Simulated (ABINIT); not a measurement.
Planning a run of ABINIT 10.8.3 on TaAlO4 (Cmmm). The input:

```
acell 3*1.0 Angstrom
rprim 
  3.224356000000 -3.279989000000 0.000000000000
  3.224356000000 3.279989000000 0.000000000000
  0.000000000000 0.000000000000 3.013948000000
ntypat 3
znucl 73 13 8
natom 6
typat 1 2 3 3 3 3
xred 
  0.000000000000 0.000000000000 0.000000000000
  0.500000000000 0.500000000000 0.500000000000
  0.691802000000 0.691802000000 0.000000000000
  0.798437000000 0.201563000000 0.500000000000
  0.201563000000 0.798437000000 0.500000000000
  0.308198000000 0.308198000000 0.000000000000
pp_dirpath "pseudos"
pseudos "Ta.upf, Al.upf, O.upf"
ecut 36
ngkpt 4 4 6
nshiftk 1
shiftk 0 0 0
kptopt 1
chksymbreak 0
nband 27
occopt 1
tolvrs 1e-10
nstep 60
prtwf 0
optforces 0
optstress 0
indata_prefix "in"
outdata_prefix "out"
tmpdata_prefix "tmp"
```

```sh
OMP_NUM_THREADS=1 mpirun -n 8 abinit run.abi > log
```

Question: Estimate wall time and host memory on 8 MPI ranks of Arm Neoverse V1, shared host.

It took 26 s; on shared hardware allow 13 s to 51 s. Peak host memory was 0.61 GiB.

[Paths, hosts, dates, memory and timing lines, banners, echoed tables and standing remarks are left out of the program output.]

[Logs are printed without paths, hosts, clocks, repeated set-up lines and the standing remarks that a program may print on its own settings, such as how far it seeks lower states.]

[Runs of the session that timed out or met a known fault of the program may be left out.]

[Hosts, paths, dates, database ids (printed as entryN), source tags and the programs' standing remarks are cut or masked in the printed files.]

[G0W0 gaps are taken among the corrected bands and points alone; a level outside them can change the order at an edge.]

[Where the unnamed code stands beside ABINIT at settings called matched, ABINIT's density can come from a denser mesh and the files from another edition; pairs whose starting gaps differed by over 0.03 eV were left out, so agreement reads better than it is.]
